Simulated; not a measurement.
Computed results, one entry a study.

**Glassy 62SiO2-38Na2O (mol %) (96 atoms): a short ab initio trajectory**

The cell holds 96 atoms: 20 Si, 24 Na and 52 O. Cell: a = 10.750 Å, b = 10.750 Å, c = 10.750 Å, α = 90.0°, β = 90.0°, γ = 90.0°. 96 atoms (20 Si, 24 Na, 52 O) placed at random at 2.48 g/cm^3, melted at 4000 K for 10 ps at fixed volume with the Morse and Coulomb pair potential with partial charges (Pedone, Malavasi, Menziani, Cormack and Segre, J. Phys. Chem. B 110, 11780 (2006)). Quenched from 4000 K to 300 K at 50 K/ps and fixed volume, held 10 ps at zero pressure.

* method: Kohn-Sham DFT, revPBE, PAW (set soft_2), plane waves
* program: unnamed code
* settings of one run: cutoff 420 eV, 1×1×1 k-mesh, Fermi-Dirac occupations, smearing width 0.025 eV, threads 4, repeats 1×1×1
* cost: 3 runs, 33 min in all on 4 threads of Arm Neoverse V2, shared host (the runs of this entry)
* notes: One k-point samples the zone, so gaps and level spacings can miss the band edges. The run spans 0.32 ps, too short for its means to be equilibrium values. The highest filled and lowest empty levels differ by 2.42 eV (at Γ alone); a semilocal functional tends to put such gaps too low. In a disordered cell it changes from sample to sample, and tail or defect levels can set it. The pressure of 5.7 GPa is that of one thermal frame at a volume set beforehand, without the kinetic term. Only the Γ point is sampled, in a cell whose shortest periodic width is 11 Å.
* mean temperature, second half: 618.8 K
* temperature swing, second half: 37.36 K
* slope of the conserved energy against time, by least squares: -0.1919 meV/atom/ps
* free energy per atom: -814.0038 eV/atom
* pressure: 5.709 GPa
* r.m.s. force component: 1.081 eV/Å
* spacing of highest filled and lowest empty level: 2.425 eV
* wall time of the 3 DFT runs: 33 min

Over the second half of 320 fs the temperature averages 619 K with swings of 37 K r.m.s. The conserved energy stays within 0.21 meV/atom, peak to peak. The count of bonds goes from 200 in the first frame to 211 in the last, by one set of cutoffs: 17 pairs passed out of them and 28 came within.

[Hosts, paths, dates, database ids (printed as entryN), source tags and the programs' standing remarks are cut or masked in the printed files.]
